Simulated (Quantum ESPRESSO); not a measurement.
# Monolayer CdCl2: surface electronic structure, part 2 of 8

Wanted: the bands by layer, the work function or ionisation potential, and valence spectra of monolayer CdCl2. Spin–orbit coupling is left out of the bands unless a step names it.

Quantum ESPRESSO 7.5; DFT, PBEsol, plane waves, ultrasoft GBRV pseudopotentials, scalar-relativistic.

So far, gap on the k-mesh (eV): step 2 (the crystal that the slab is cut from) 2.90.

### 3. Relaxing the atoms

System of this step: CdCl2. The cell holds 3 atoms: 2 Cl and 1 Cd. Its edges and angles: a = 4.077 Å, b = 4.077 Å, c = 17.875 Å, α = 90.0°, β = 90.0°, γ = 90.0°. It derives from CdCl2. How the cell was made: sheets cut from a layered crystal; 1 sheet. Regions: L1, 1 atom (1 Cl); L2, 1 atom (1 Cd); L3, 1 atom (1 Cl). Vacuum lies along c.

The cut or typed positions aren't at rest, and spectra shift with geometry, so the relaxation comes first. A dispersion term is on.

relax.in

```
&control
  calculation = 'vc-relax'
  prefix = 'pes'
  outdir = './tmp'
  pseudo_dir = './pp'
  tprnfor = .true.
  nstep = 45
  forc_conv_thr = 0.00117
/
&system
  ibrav = 0
  nat = 3
  ntyp = 2
  ecutwfc = 40.0
  ecutrho = 200.0
  occupations = 'smearing'
  nbnd = 21
  smearing = 'fd'
  degauss = 0.00147
  vdw_corr = 'dft-d3'
  dftd3_version = 4
/
&electrons
  conv_thr = 1.8e-08
  mixing_beta = 0.3
  electron_maxstep = 120
  mixing_mode = 'local-TF'
/
&ions
/
&cell
  cell_dofree = '2Dxy'
/
ATOMIC_SPECIES
Cl 35.4500 cl_pbesol_v1.4.uspp.F.UPF
Cd 112.4140 cd_pbesol_v1.uspp.F.UPF
CELL_PARAMETERS angstrom
 4.077075690 0.000000000 0.000000000
 0.000000000 4.077075690 0.000000000
 0.000000000 0.000000000 17.874857451
ATOMIC_POSITIONS crystal
Cl 0.500000000 0.000000000 0.580416234
Cd 0.500000000 0.500000000 0.500000000
Cl 0.000000000 0.500000000 0.419583766
K_POINTS automatic
6 6 1 0 0 0
```

On the command line:

```sh
$ OMP_NUM_THREADS=1 mpirun -n 4 pw.x -nk 4 -in relax.in > relax.out
```

Log:

```text
[banner, memory and clock lines left out]
Program PWSCF v.7.5 starts

          URL

     Message from routine setup:
     using ibrav=0 with symmetry is DISCOURAGED, use correct ibrav instead

     G-vector sticks info

     bravais-lattice index     =            0
     lattice parameter (alat)  =       7.7046  a.u.
     unit-cell volume          =    2005.1032 (a.u.)^3
     number of atoms/cell      =            3
     number of atomic types    =            2
     number of electrons       =        26.00
     number of Kohn-Sham states=           21
     kinetic-energy cutoff     =      40.0000  Ry
     charge density cutoff     =     200.0000  Ry
     scf convergence threshold =      1.8E-08
     mixing beta               =       0.3000
     number of iterations used =            8  local-TF  mixing
     energy convergence thresh.=      1.0E-04
     force convergence thresh. =      1.2E-03
     press convergence thresh. =      5.0E-01
     Exchange-correlation= SLA  PW   PSX  PSC
                           (   1   4  10   8   0   0   0)
     nstep                     =           45

     celldm(1)=   7.704556  celldm(2)=   0.000000  celldm(3)=   0.000000
     celldm(4)=   0.000000  celldm(5)=   0.000000  celldm(6)=   0.000000

     crystal axes: (cart. coord. in units of alat)
               a(1) = (   1.000000   0.000000   0.000000 )
               a(2) = (   0.000000   1.000000   0.000000 )
               a(3) = (   0.000000   0.000000   4.384235 )

     reciprocal axes: (cart. coord. in units 2 pi/alat)
               b(1) = (  1.000000  0.000000  0.000000 )
               b(2) = (  0.000000  1.000000  0.000000 )
               b(3) = (  0.000000  0.000000  0.228090 )

     PseudoPot. # 1 for Cl read from file:
     ./pp/cl_pbesol_v1.4.uspp.F.UPF
     Pseudo is Ultrasoft + core correction, Zval =  7.0
     Generated by new atomic code, or converted to UPF format
     Using radial grid of  909 points,  6 beta functions with:
                l(1) =   0
                l(2) =   0
                l(3) =   1
                l(4) =   1
                l(5) =   2
                l(6) =   2
     Q(r) pseudized with  8 coefficients,  rinner =    1.300   1.300   1.300
                                                       1.300   1.300

     PseudoPot. # 2 for Cd read from file:
     ./pp/cd_pbesol_v1.uspp.F.UPF
     Pseudo is Ultrasoft + core correction, Zval = 12.0
     Generated by new atomic code, or converted to UPF format
     Using radial grid of  889 points,  6 beta functions with:
                l(1) =   0
                l(2) =   0
                l(3) =   1
                l(4) =   1
                l(5) =   2
                l(6) =   2
     Q(r) pseudized with  6 coefficients,  rinner =    1.000   1.000   1.000
                                                       1.000   1.000

     atomic species   valence    mass     pseudopotential
     Cl                7.00    35.45000     Cl( 1.00)
     Cd               12.00   112.41400     Cd( 1.00)

      8 Sym. Ops. (no inversion) found

   Cartesian axes

     site n.     atom                  positions (alat units)
         1        Cl     tau(   1) = (   0.5000000   0.0000000   2.5446811  )
         2        Cd     tau(   2) = (   0.5000000   0.5000000   2.1921174  )
         3        Cl     tau(   3) = (   0.0000000   0.5000000   1.8395538  )

     DFT-D3 Dispersion Correction (3-body terms):
       Reference C6 values for interpolation:

         atom   Coordination number   C6
         Cl         0.000           184.69
         Cl         0.997           180.80
         Cd         0.000           936.38
         Cd         1.954           526.90

       Values used:

         atom   Coordination number  R0_AB[au]  C6      C8
         Cl         1.944            2.933    180.80   7543.50
         Cd         4.001            3.271    526.90  49267.81
         Cl         1.944            2.933    180.80   7543.50

         Molecular C6 ( Ry / a.u.^6 ) =      2468.21

     number of k points=    10  Fermi-Dirac smearing, width (Ry)=  0.0015
                       cart. coord. in units 2pi/alat
        k(    1) = (   0.0000000   0.0000000   0.0000000), wk =   0.0555556
        k(    2) = (   0.0000000   0.1666667   0.0000000), wk =   0.2222222
        k(    3) = (   0.0000000   0.3333333   0.0000000), wk =   0.2222222
        k(    4) = (   0.0000000  -0.5000000   0.0000000), wk =   0.1111111
        k(    5) = (   0.1666667   0.1666667   0.0000000), wk =   0.2222222
        k(    6) = (   0.1666667   0.3333333   0.0000000), wk =   0.4444444
        k(    7) = (   0.1666667  -0.5000000   0.0000000), wk =   0.2222222
        k(    8) = (   0.3333333   0.3333333   0.0000000), wk =   0.2222222
        k(    9) = (   0.3333333  -0.5000000   0.0000000), wk =   0.2222222
        k(   10) = (  -0.5000000  -0.5000000   0.0000000), wk =   0.0555556

     Dense  grid:    95989 G-vectors     FFT dimensions: (  36,  36, 160)

     Smooth grid:    68533 G-vectors     FFT dimensions: (  32,  32, 144)

     Check: negative core charge=   -0.000001

     Initial potential from superposition of free atoms

     starting charge      25.4999, renormalised to      26.0000

     negative rho (up, down):  5.301E-02 0.000E+00
     Starting wfcs are   17 randomized atomic wfcs +    4 random wfcs

     per-process dynamical memory:    76.4 Mb

     Self-consistent Calculation

     iteration #  1     ecut=    40.00 Ry     beta= 0.30
     Davidson diagonalization with overlap
     ethr =  1.00E-02,  avg # of iterations =  8.2

     Threshold (ethr) on eigenvalues was too large:
     Diagonalizing with lowered threshold

     Davidson diagonalization with overlap
     ethr =  1.95E-04,  avg # of iterations =  5.9

     negative rho (up, down):  5.251E-02 0.000E+00

     total energy              =    -181.14108946 Ry
     estimated scf accuracy    <       0.05184012 Ry

     iteration #  2     ecut=    40.00 Ry     beta= 0.30
     Davidson diagonalization with overlap
     ethr =  1.99E-04,  avg # of iterations =  1.0

     negative rho (up, down):  5.152E-02 0.000E+00

     total energy              =    -181.12561376 Ry
     estimated scf accuracy    <       0.03368711 Ry

     iteration #  3     ecut=    40.00 Ry     beta= 0.30
     Davidson diagonalization with overlap
     ethr =  1.30E-04,  avg # of iterations =  2.0

     negative rho (up, down):  5.216E-02 0.000E+00

     total energy              =    -181.13054436 Ry
     estimated scf accuracy    <       0.00160932 Ry

     iteration #  4     ecut=    40.00 Ry     beta= 0.30
[...]
enthalpy           new  =    -181.1323999686 Ry

     CASE: enthalpy          _new < enthalpy          _old

     new trust radius        =       0.0877811391 bohr
     new conv_thr            =       0.0000000006 Ry

     new unit-cell volume =   1852.37026 a.u.^3 (   274.49295 Ang^3 )
     density =      1.10895 g/cm^3

CELL_PARAMETERS (angstrom)
   3.918720654   0.000000000   0.000000000
  -0.000000000   3.918720654   0.000000000
   0.000000000   0.000000000  17.874857451

ATOMIC_POSITIONS (crystal)
Cl               0.5000000000       -0.0000000000        0.5827917540
Cd               0.5000000000        0.5000000000        0.5000000000
Cl               0.0000000000        0.5000000000        0.4172082460

     XML data file
     NEW-OLD atomic charge density approx. for the potential
     New effective cutoffs (rho, wfc):  216.23   43.29

     Check: negative core charge=   -0.000001

[...]
per-process dynamical memory:    81.6 Mb

     Self-consistent Calculation

[...]
total energy              =    -181.13282744 Ry
[...]
ethr =  1.82E-11,  avg # of iterations =  4.3

[...]
total energy              =    -181.13282746 Ry
     estimated scf accuracy    <          1.8E-09 Ry

     iteration # 11     ecut=    40.00 Ry     beta= 0.30
     Davidson diagonalization with overlap
     ethr =  6.77E-12,  avg # of iterations =  2.6

[...]
End of self-consistent calculation

          k = 0.0000 0.0000 0.0000 (  8549 PWs)   bands (ev):

[...]
k =-0.0000 0.1734 0.0000 (  8543 PWs)   bands (ev):

[...]
k =-0.0000 0.3468 0.0000 (  8562 PWs)   bands (ev):

[...]
3.4546   3.8865   4.3407   4.8071   5.2685

          k = 0.0000-0.5202 0.0000 (  8596 PWs)   bands (ev):

[...]
4.2448   4.2690   4.6943   4.8738   4.9217

          k = 0.1734 0.1734 0.0000 (  8547 PWs)   bands (ev):

[...]
3.0160   3.4007   4.1799   4.2000   5.2388

          k = 0.1734 0.3468 0.0000 (  8569 PWs)   bands (ev):

[...]
3.5124   3.8812   4.4059   4.6888   5.3747

          k = 0.1734-0.5202 0.0000 (  8560 PWs)   bands (ev):

   -18.0306 -18.0060 -11.3736 -11.2478 -11.0713 -10.9002 -10.8805  -8.3062
    -6.7309  -6.0623  -5.6726  -5.5838  -5.2327   0.4497   2.4313   3.2064
     4.2078   4.3876   4.7995   5.0887   5.2217

          k = 0.3468 0.3468 0.0000 (  8557 PWs)   bands (ev):

   -18.0221 -17.9659 -11.2812 -11.2041 -11.1130 -10.9312 -10.8818  -8.0625
    -6.7748  -6.2772  -5.9461  -5.5991  -5.4827   0.8196   2.3691   2.4473
     4.2355   4.3959   4.8670   5.5578   5.7049

          k = 0.3468-0.5202 0.0000 (  8558 PWs)   bands (ev):

   -17.9723 -17.9642 -11.2368 -11.1527 -11.1264 -10.8775 -10.8686  -8.2574
    -6.7198  -6.4089  -5.9360  -5.7219  -5.6153   1.0108   2.1056   2.2183
     4.4586   5.3258   5.6557   5.6921   5.9737

          k =-0.5202-0.5202 0.0000 (  8572 PWs)   bands (ev):

   -17.9430 -17.9430 -11.1902 -11.1485 -11.0527 -10.8684 -10.8684  -8.3447
    -6.8331  -6.1508  -6.1508  -5.9022  -5.7718   1.1891   1.8581   1.8581
     4.6493   6.2747   6.3869   6.3869   6.5131

     the Fermi energy is    -2.7288 ev

!    total energy              =    -181.13282747 Ry
     estimated scf accuracy    <          1.2E-10 Ry
     smearing contrib. (-TS)   =       0.00000000 Ry
     internal energy E=F+TS    =    -181.13282747 Ry

     The total energy is F=E-TS. E is the sum of the following terms:
     one-electron contribution =    -571.45363392 Ry
     hartree contribution      =     294.74520522 Ry
     xc contribution           =     -57.75143712 Ry
     ewald contribution        =     153.35054431 Ry
     DFT-D3 Dispersion         =      -0.02350596 Ry

     convergence has been achieved in  11 iterations

[...]
Forces acting on atoms (cartesian axes, Ry/au):

     atom    1 type  1   force =     0.00000000    0.00000000    0.00482903
     atom    2 type  2   force =     0.00000000    0.00000000    0.00000000
     atom    3 type  1   force =     0.00000000    0.00000000   -0.00482903

     Total force =     0.006829     Total SCF correction =     0.000005

     Computing stress (Cartesian axis) and pressure

     negative rho (up, down):  5.032E-02 0.000E+00
          total   stress  (Ry/bohr**3)                   (kbar)     P=        1.30
   0.00000685   0.00000000   0.00000000            1.01        0.00        0.00
  -0.00000000   0.00000685   0.00000000           -0.00        1.01        0.00
   0.00000000   0.00000000   0.00001287            0.00        0.00        1.89

     Energy error            =      4.3E-04 Ry
     Gradient error          =      4.8E-03 Ry/Bohr
     Cell gradient error     =      1.0E+00 kbar

     number of scf cycles    =  12
     number of bfgs steps    =  11

     enthalpy           old  =    -181.1323999686 Ry
     enthalpy           new  =    -181.1328274729 Ry

     CASE: enthalpy          _new < enthalpy          _old

     new trust radius        =       0.0794675660 bohr
     new conv_thr            =       0.0000000007 Ry

     new unit-cell volume =   1818.32596 a.u.^3 (   269.44811 Ang^3 )
     density =      1.12972 g/cm^3

CELL_PARAMETERS (angstrom)
   3.882543007   0.000000000   0.000000000
  -0.000000000   3.882543007   0.000000000
   0.000000000   0.000000000  17.874857451

ATOMIC_POSITIONS (crystal)
Cl               0.5000000000       -0.0000000000        0.5846213341
Cd               0.5000000000        0.5000000000        0.5000000000
Cl               0.0000000000        0.5000000000        0.4153786659

     XML data file
     NEW-OLD atomic charge density approx. for the potential
     New effective cutoffs (rho, wfc):  220.24   44.10

     Check: negative core charge=   -0.000001

     negative rho (up, down):  4.981E-02 0.000E+00

     per-process dynamical memory:    81.6 Mb

     Self-consistent Calculation

     iteration #  1     ecut=    40.00 Ry     beta= 0.30
     Davidson diagonalization with overlap
     ethr =  1.00E-06,  avg # of iterations =  9.3

     negative rho (up, down):  4.970E-02 0.000E+00

     total energy              =    -181.13303310 Ry
     estimated scf accuracy    <       0.00013092 Ry

     iteration #  2     ecut=    40.00 Ry     beta= 0.30
     Davidson diagonalization with overlap
     ethr =  5.04E-07,  avg # of iterations =  1.0

     negative rho (up, down):  4.954E-02 0.000E+00

     total energy              =    -181.13300484 Ry
     estimated scf accuracy    <       0.00008246 Ry

     iteration #  3     ecut=    40.00 Ry     beta= 0.30
     Davidson diagonalization with overlap
     ethr =  3.17E-07,  avg # of iterations =  2.0

     negative rho (up, down):  4.957E-02 0.000E+00

     total energy              =    -181.13301579 Ry
     estimated scf accuracy    <       0.00000342 Ry

     iteration #  4     ecut=    40.00 Ry     beta= 0.30
     Davidson diagonalization with overlap
     ethr =  1.32E-08,  avg # of iterations =  4.9

     negative rho (up, down):  4.968E-02 0.000E+00

     total energy              =    -181.13301628 Ry
     estimated scf accuracy    <       0.00000161 Ry

     iteration #  5     ecut=    40.00 Ry     beta= 0.30
     Davidson diagonalization with overlap
     ethr =  6.19E-09,  avg # of iterations =  2.0

     negative rho (up, down):  4.966E-02 0.000E+00

     total energy              =    -181.13301649 Ry
     estimated scf accuracy    <       0.00000043 Ry

     iteration #  6     ecut=    40.00 Ry     beta= 0.30
     Davidson diagonalization with overlap
     ethr =  1.67E-09,  avg # of iterations =  1.1

     negative rho (up, down):  4.957E-02 0.000E+00

     total energy              =    -181.13301645 Ry
     estimated scf accuracy    <       0.00000034 Ry

     iteration #  7     ecut=    40.00 Ry     beta= 0.30
     Davidson diagonalization with overlap
     ethr =  1.31E-09,
```

Elapsed: 4.8 min, on 4 MPI ranks of Arm Neoverse V1, shared host; 19 min of CPU time.

The steps of the relaxation:

| step | energy less that of the first step (eV) | largest force (eV/Å) | volume (Å³) |
| --- | --- | --- | --- |
| 1 | 0.0000 | 0.1381 | 297.13 |
| 2 | -0.0026 | 0.1119 | 296.57 |
| 3 | -0.0050 | 0.0836 | 295.95 |
| 4 | -0.0080 | 0.0449 | 295.03 |
| 5 | -0.0113 | 0.0092 | 293.66 |
| 6 | -0.0143 | 0.0835 | 291.60 |
| 7 | -0.0157 | 0.1391 | 289.68 |
| 8 | -0.0170 | 0.1649 | 288.14 |
| 9 | -0.0189 | 0.1787 | 286.44 |
| 10 | -0.0221 | 0.1841 | 283.90 |
| 11 | -0.0270 | 0.1724 | 280.12 |
| 12 | -0.0328 | 0.1242 | 274.49 |
| 13 | -0.0354 | 0.0389 | 269.45 |
| 14 | -0.0356 | 0.0210 | 270.09 |
| 15 | -0.0324 | 0.0213 | 270.09 |

| cell as run | before | after | change |
| --- | --- | --- | --- |
| a (Å) | 4.077 | 3.887 | -4.7 % |
| b (Å) | 4.077 | 3.887 | -4.7 % |

The atoms that moved most (Å, along periodic axes as changes of fractional coordinates times the final cell, across vacuum about the mean position):

| atom | dx | dy | dz | length |
| --- | --- | --- | --- | --- |
| Cl1 | 0.000 | 0.000 | 0.075 | 0.075 |
| Cl3 | 0.000 | 0.000 | -0.075 | 0.075 |

Final coordinates:

```
CELL_PARAMETERS angstrom
3.88717 0.00000 0.00000
0.00000 3.88717 0.00000
0.00000 0.00000 17.87486
ATOMIC_POSITIONS crystal
Cl 0.50000 0.00000 0.58464
Cd 0.50000 0.50000 0.50000
Cl 0.00000 0.50000 0.41536
```

This step gave:

- free energy: -2464.4372 eV
- Fermi energy: -2.607 eV
- pressure: 0.003 GPa
- gap on the k-mesh: 3.677 eV

The relaxation ends with a largest force of 0.021 eV/Å.

[end of part 2 of 8]

[Logs are printed without paths, hosts, clocks, repeated set-up lines and the standing remarks that a program may print on its own settings, such as how far it seeks lower states.]

[Hosts, paths, dates, database ids (printed as entryN), source tags and the programs' standing remarks are cut or masked in the printed files.]

[Maps of the electrostatic potential energy from the unnamed code leave out the sawtooth potential of an applied field or a dipole correction, so their vacuum need not be flat; work functions include it.]
